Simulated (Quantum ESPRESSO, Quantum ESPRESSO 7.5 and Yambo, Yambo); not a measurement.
# Beyond one shot: SrHfN2 (R-3m)

Aim: iterate the self-energy on SrHfN2 (R-3m) and follow the gap from cycle to cycle.

Program: Quantum ESPRESSO 7.5 and Yambo 5.3.0. Level of theory: LDA and many-body steps on it, plane waves. Results are calculated unless marked as measured.

## 1. Starting point

It takes space group R-3m (No. 166, trigonal). Conventional cell: a = 3.357 Å, b = 3.357 Å, c = 17.766 Å, α = 90.00°, β = 90.00°, γ = 120.00°. Nearest to Sr lie 6 N at 2.64 Å. Nearest to Hf lie 6 N at 2.26 Å. Nearest to N lie 3 Hf at 2.26 Å and 3 Sr at 2.64 Å. Farther neighbours and most contacts between anions are not listed.

The cell and positions are those that the Materials Project relaxed with its own functionals (PBE, PBE+U or r2SCAN), kept fixed. Spin-orbit coupling is left out unless a step names it.

## 2. Empty states on the mesh, 4×4×4 mesh, 76 bands

This step: Quantum ESPRESSO 7.5; DFT, LDA, plane waves, norm-conserving pseudopotentials.

The sums over transitions need many empty states on a uniform mesh; this step solves for them.

Contents of pw.in:

```
&control
  calculation = 'nscf'
  prefix = 'x'
  outdir = 'o'
  pseudo_dir = 'pseudo'
/
&system
  ibrav = 0
  nat = 4
  ntyp = 3
  ecutwfc = 72.0
  nbnd = 76
  force_symmorphic = .true.
/
&electrons
  conv_thr = 1e-9
  electron_maxstep = 80
  diago_full_acc = .true.
  diago_thr_init = 5e-6
/
ATOMIC_SPECIES
  Sr 87.62 Sr.upf
  Hf 178.49 Hf.upf
  N 14.007 N.upf
CELL_PARAMETERS angstrom
  1.6783631056 0.9690033908 5.9220280018
  -1.6783631056 0.9690033908 5.9220280018
  -0.0000000000 -1.9380067816 5.9220280018
ATOMIC_POSITIONS crystal
  Sr 0.0000000000 0.0000000000 0.0000000000
  Hf 0.5000000000 0.5000000000 0.5000000000
  N 0.2326320000 0.2326320000 0.2326320000
  N 0.7673680000 0.7673680000 0.7673680000
K_POINTS automatic
  4 4 4 0 0 0
```

Started as:

```console
$ OMP_NUM_THREADS=1 mpirun -n 4 pw.x -nk 4 -in pw.in > pw.out
```

The log of the run:

```text
Program PWSCF v.7.5 starts

     This program is part of the open-source Quantum ESPRESSO suite
     for quantum simulation of materials; please cite
         "P. Giannozzi et al., J. Phys.:Condens. Matter 21 395502 (2009);
         "P. Giannozzi et al., J. Phys.:Condens. Matter 29 465901 (2017);
         "P. Giannozzi et al., J. Chem. Phys. 152 154105 (2020);
     in publications or presentations arising from this work. More details at

     Atomic positions and unit cell read from directory:
     o/x.save/

     Message from routine setup:
[...]
k = 0.0000 1.0717-0.1754 (  4010 PWs)   bands (ev):

[...]
47.5977  47.8278  49.7849  50.3368  50.5032  51.1979  51.7925  52.8280
    53.6003  54.3456  54.5993  55.4069  56.0019  56.1454  57.5752  58.0469
    58.2742  58.6982  59.6569  60.7798

          k =-0.4641-0.2679 0.1754 (  4034 PWs)   bands (ev):

     [... further k-points ...]

     highest occupied, lowest unoccupied level (ev):    11.9734   12.2101

     XML data file, pseudopotentials, collected wavefunctions

=------------------------------------------------------------------------------=
   JOB DONE.
=------------------------------------------------------------------------------=
```

The job ended after 13 s (4 MPI ranks of Arm Neoverse V2, shared host; peak memory 0.35 GiB; 52 s of CPU time).

Numbers from this step:

- gap: 0.2367 eV
- k of the valence top: 0, 0, 0
- k of the conduction bottom: 0, -0.5, -0.5
- least direct gap: 0.8033 eV
- k points computed: 13
- lowest point of the top converged band, above the valence top: 47.76 eV

On this mesh the gap is 0.237 eV.

The density comes from a self-consistent run that is not shown.

## 3. Conversion and set-up

This step: Yambo 5.3.0; conversion and set-up on LDA, plane waves, norm-conserving pseudopotentials.

The states are converted to the many-body program's format and the q mesh is built.

Started as:

```console
$ (cd o/x.save; p2y > p2y.log; mv SAVE ../..); yambo > setup.log
```

The log of the run:

```text
 Yambo, version 5.3.0

 [02] CORE Variables Setup
 =========================

  [02.01] Unit cells
  ==================

  Cell kind             :  Unknown
  Atoms in the cell     :  Sr  Hf  N
  number of Sr atoms    :  1
  number of Hf atoms    :  1
  number of N  atoms    :  2

  List of atomic masses
  Mass of Sr    :  87.62000
  Mass of Hf    :  178.4900
  Mass of N     :  14.00700

  List of atomic coordinates    : [cc]
  Sr1       :  0.000000  0.000000  0.000000  order 1
  Hf1       :   0.00000   0.00000  16.78652  order 2
[...]
Q [ 1]         [rlu]:  0.000000  0.000000  0.000000
 Q [ 2]         [rlu]: -0.83244E-16 -0.69366E-16  0.25000
 Q [ 3]         [rlu]:  0.19121E-15  0.16345E-15 -0.50000
[...]
Q [ 8]         [rlu]:  0.250000  0.250000  0.250000
 Q [ 9]         [rlu]:  0.250000  0.250000  0.500000
 Q [10]         [rlu]:  0.250000  0.250000 -0.250000
 Q [11]         [rlu]:  0.250000  0.500000  0.500000
 Q [12]         [rlu]:  0.250000  0.500000  0.750000
 Q [13]         [rlu]: -0.500000 -0.500000 -0.500000

  [03.01] X indexes
  =================

   [03.01.01] Sigma indexes
   ========================

 [06] Game Over & Game summary
```

## 4. G0W0

Now the one-shot GW correction: screening in the RPA, then the self-energy of the levels asked for.

This step: G0W0 on LDA, plane waves, norm-conserving pseudopotentials.

Contents of gw1.in:

```
HF_and_locXC
gw0
dyson
ppa
em1d
rim_cut
RandQpts= 1000000
RandGvec= 1 RL
EXXRLvcs= 72 Ry
VXCRLvcs= 288 Ry
Chimod= "HARTREE"
% BndsRnXp
 1 | 76 |
%
NGsBlkXp= 7 Ry
% LongDrXp
 1 | 1 | 1 |
%
% GbndRnge
 1 | 76 |
%
DysSolver= "n"
ExtendOut
PPAPntXp= 27.21138 eV
% QPkrange
 1 | 13 | 9 | 22 |
%
```

Started as:

```console
$ OMP_NUM_THREADS=1 mpirun -n 4 yambo -F gw1.in -J gw1 -C gw1 > gw1.log
```

The log of the run:

```text
 Yambo, version 5.3.0

 [02] CORE Variables Setup
 =========================

  [... cell, symmetries and grids as in the set-up ...]

  [02.05] Energies & Occupations
  ==============================

  [X] === General ===
  [X] Electronic Temperature                        :  0.000000  0.000000 [eV K]
  [X] Bosonic    Temperature                        :  0.000000  0.000000 [eV K]
  [X] Finite Temperature mode                       : no
  [X] El. density                                   :  0.55375E+24 [cm-3]
  [X] Fermi Level                                   :  11.97338 [eV]

  [X] === Gaps and Widths ===
  [X] Conduction Band Min                           :  0.236695 [eV]
  [X] Valence Band Max                              :  0.000000 [eV]
  [X] Filled Bands                                  :  16
  [X] Empty Bands                                   :   17   76
  [X] Direct Gap                                    :  0.803255 [eV]
  [X] Direct Gap localized at k                     :   7
  [X] Indirect Gap                                  :  0.236695 [eV]
  [X] Indirect Gap between kpts                     :   1   7
  [X] Last valence band width                       :  1.289801 [eV]
  [X] 1st conduction band width                     :  3.029128 [eV]

 [03] Transferred momenta grid and indexing
 ==========================================

 IBZ Q-points                                      :  13
 BZ  Q-points                                      :   64

 K/Q-points units:
 rlu = crystal or reduced units; cc = cartesian coordinates; iku = interal k-units

 Q [ 1]         [rlu]:  0.000000  0.000000  0.000000
 Q [ 2]         [rlu]: -0.83244E-16 -0.69366E-16  0.25000
 Q [ 3]         [rlu]:  0.19121E-15  0.16345E-15 -0.50000
 Q [ 4]         [rlu]:  0.34292E-16  0.25000      0.25000
 Q [ 5]         [rlu]:  0.90241E-16  0.25000      0.50000
 Q [ 6]         [rlu]:  0.13272E-15  0.25000     -0.25000
 Q [ 7]         [rlu]: -0.68584E-16 -0.50000     -0.50000
 Q [ 8]         [rlu]:  0.250000  0.250000  0.250000
 Q [ 9]         [rlu]:  0.250000  0.250000  0.500000
 Q [10]         [rlu]:  0.250000  0.250000 -0.250000
 Q [11]         [rlu]:  0.250000  0.500000  0.500000
 Q [12]         [rlu]:  0.250000  0.500000  0.750000
 Q [13]         [rlu]: -0.500000 -0.500000 -0.500000

 [04] Coloumb potential Random Integration (RIM)
 ===============================================

  [04.01] RIM initialization
  ==========================

  * Diagonal components only detected *

  8 x (sBL volume)        :  0.079510 [a.u.]
  sBZ random points       :  1000000
  Points outside the sBZ  :   7994633
  RL volume               :  0.636078 [a.u.]
  Integrated volume       :  0.636505 [a.u.]

  [04.02] RIM integrals
  =====================

  Gamma point sphere radius             :  0.077999 [a.u.]
  Points outside the sphere             :   802599
  [Int_sBZ(q=0) 1/q^2]*(Vol_sBZ)^(-1/3) =:  7.383401
                                 should be <:  7.795600

  Summary of Coulomb integrals for non-metallic bands |Q|[au] RIM/Bare

  Q [1] 0.100000E-4 0.947124 * Q [8] 0.140362 0.747305
  Q [13] 0.280725 0.921186 * Q [2] 0.289742 1.126610
  Q [4] 0.300862 1.102330 * Q [9] 0.341740 1.043804
  Q [11] 0.369443 1.024705 * Q [6] 0.495262 1.042851
  Q [5] 0.514768 1.034680 * Q [12] 0.569290 1.019130
  Q [10] 0.573790 1.030983 * Q [3] 0.579485 1.029351
  Q [7] 0.601723 1.023733

 [05] Dipoles
 ============

  [05.01] Setup: observables and procedures
  =========================================

  [WARNING] [x,Vnl] slows the Dipoles computation. To neglect it rename the ns.kb_pp file

 [06] Dynamic Dielectric Matrix (PPA)
 ====================================

 [WR./gw1//ndb.pp]---------------------------------------------------------------
  Brillouin Zone Q/K grids (IBZ/BZ)                :   13   64   13   64
  RL vectors                                       :   5373 [WF]
  Coulomb cutoff potential                         : none
  Electronic Temperature                           :  0.000000 [K]
[...]
X matrix size                                    :  135
  X band range                                     :    1   76
  X e/h energy range                               : -1.000000 -1.000000 [eV]
  X Time ordering                                  : R
  X Hxc Kernel                                     : HARTREE
  X Drude frequency                                :  0.000000  0.000000
  X poles                                          :  100.0000 [o/o]
  RL vectors in the sum                            :   5373
  [r,Vnl] included                                 : yes
  Field direction                                  :  0.577350E-5  0.577350E-5  0.577350E-5
  BZ energy Double Grid                            : no
  BZ energy DbGd points                            : 0
  BZ Q point size factor                           : -1.000000
  X Optical Averaged directions                    : none

 [07] Local Exchange-Correlation + Non-Local Fock
 ================================================

 [VXC] Plane waves :   32149
 [EXS] Plane waves :   4021

 QP @ state[ 1 ] K range:   1  13
 QP @ state[ 1 ] b range:   9  22

 [xc] Functional : Slater exchange(X)+Perdew & Wang(C)
 [xc] LIBXC used to calculate xc functional
  PP Number of Atomic Species                      :  3
  NLCC RL compoments                               :   32149
  PP Number of Atomic Species                      :  3
  NLCC RL compoments                               :   32149

 [xc] E_xc :  -15.33638 [Ha]
      E_xc :  -30.67276 [Ry]

  Local XC kind (lXC) : Slater exchange(X)+Perdew & Wang(C)
  Non-Local XC kind (nlXC) : Hartree-Fock

  Corrections @ K [1] :  [eV]
 <9|nlXC|9> = -25.05524 -0.62361E-17 <9|lXC|9> = -15.67791  0.000000
 <10|nlXC|10> = -25.84669 -0.38936E-17 <10|lXC|10> = -17.49966  0.000000
 <11|nlXC|11> = -17.85444  0.13600E-16 <11|lXC|11> = -13.61199 -0.94408E-16
 <12|nlXC|12> = -19.31666  0.53464E-17 <12|lXC|12> = -15.51918 -0.14161E-15
 <13|nlXC|13> = -19.31662  0.15926E-16 <13|lXC|13> = -15.51918 -0.18882E-15
 <14|nlXC|14> = -19.41696  0.60940E-17 <14|lXC|14> = -16.48820 -0.75527E-15
[...]
Corrections @ K [2] :  [eV]
[...]
Corrections @ K [3] :  [eV]
[...]
Corrections @ K [4] :  [eV]
[...]
Corrections @ K [5] :  [eV]
[...]
[... 7 further k-points ...]
  Corrections @ K [13] :  [eV]
[...]
<20|nlXC|20> = -7.575617 -0.11197E-17 <20|lXC|20> = -13.33376 -0.18882E-15
 <21|nlXC|21> = -6.209377 -0.10572E-17 <21|lXC|21> = -12.33890  0.000000
 <22|nlXC|22> = -6.209036  0.48956E-18 <22|lXC|22> = -12.33890  0.37763E-15

  [07.01] Hartree-Fock occupations report
  =======================================

  [Hartree-Fock] === General ===
  [Hartree-Fock] Electronic Temperature             :  0.000000  0.000000 [eV K]
  [Hartree-Fock] Bosonic    Temperature             :  0.000000  0.000000 [eV K]
  [Hartree-Fock] Finite Temperature mode            : no
  [Hartree-Fock] El. density                        :  0.55375E+24 [cm-3]
  [Hartree-Fock] Fermi Level                        :  11.97338 [eV]

  [Hartree-Fock] === Gaps and Widths ===
  [Hartree-Fock] Conduction Band Min                :  4.740963 [eV]
  [Hartree-Fock] Valence Band Max                   : -3.070150 [eV]
  [Hartree-Fock] Filled Bands                       :  16
  [Hartree-Fock] Empty Bands                        :   17   76
  [Hartree-Fock] Direct Gap                         :  8.425764 [eV]
  [Hartree-Fock] Direct Gap localized at k          :   7
  [Hartree-Fock] Indirect Gap                       :  7.811113 [eV]
  [Hartree-Fock] Indirect Gap between kpts          :   1   7
  [Hartree-Fock] Last valence band width            :  1.615464 [eV]
  [Hartree-Fock] 1st conduction band width          :  4.157513 [eV]

 [08] Dyson equation: Newton solver
 ==================================

  [08.01] G0W0 (W PPA)
  ====================

  [  GW  ] Bands range     :    1   76
  [GW/PPA] G damping       :  0.100000 [eV]

  QP @ state[ 1 ] K range:   1  13
  QP @ state[ 1 ] b range:   9  22

   Sc/G bands                                       :    1   76
   Sc/G damping                                     :  0.100000 ev
   Sc bands terminator                              : no
   Sx RL components                                 :   4021

   QP @ state[ 1 ] K range                          :   1  13
   QP @ state[ 1 ] b range                          :   9  22
   GF energies kind                                 : Slater exchange(X)+Perdew & Wang(C)
   GF WF`s kind                                     : Slater exchange(X)+Perdew & Wang(C)
   Xs energies kind                                 : Slater exchange(X)+Perdew & Wang(C)
   Xs WF`s kind                                     : Slater exchange(X)+Perdew & Wang(C)

 [11] Game Over & Game summary
```

This step gave:

```
G0W0 gap on the mesh                         : 0.8007 eV
starting gap on the mesh                     : 0.2367 eV
k of the valence top                         : 0, 0, 0
k of the conduction bottom                   : 0, -0.5, -0.5
least direct G0W0 gap on the computed points : 1.442 eV
Z at the valence top                         : 0.7814
Z at the conduction bottom                   : 0.8239
```

The gap on the mesh goes from 0.24 eV to 0.80 eV, a correction of +0.56 eV.

(Continued in part 2 of 2.)

[Paths, hosts, dates, memory and timing lines, banners, echoed tables and standing remarks are left out of the program output.]

[Logs are printed without paths, hosts, clocks, repeated set-up lines and the standing remarks that a program may print on its own settings, such as how far it seeks lower states.]

[Runs of the session that timed out or met a known fault of the program may be left out.]

[Hosts, paths, dates, database ids (printed as entryN), source tags and the programs' standing remarks are cut or masked in the printed files.]
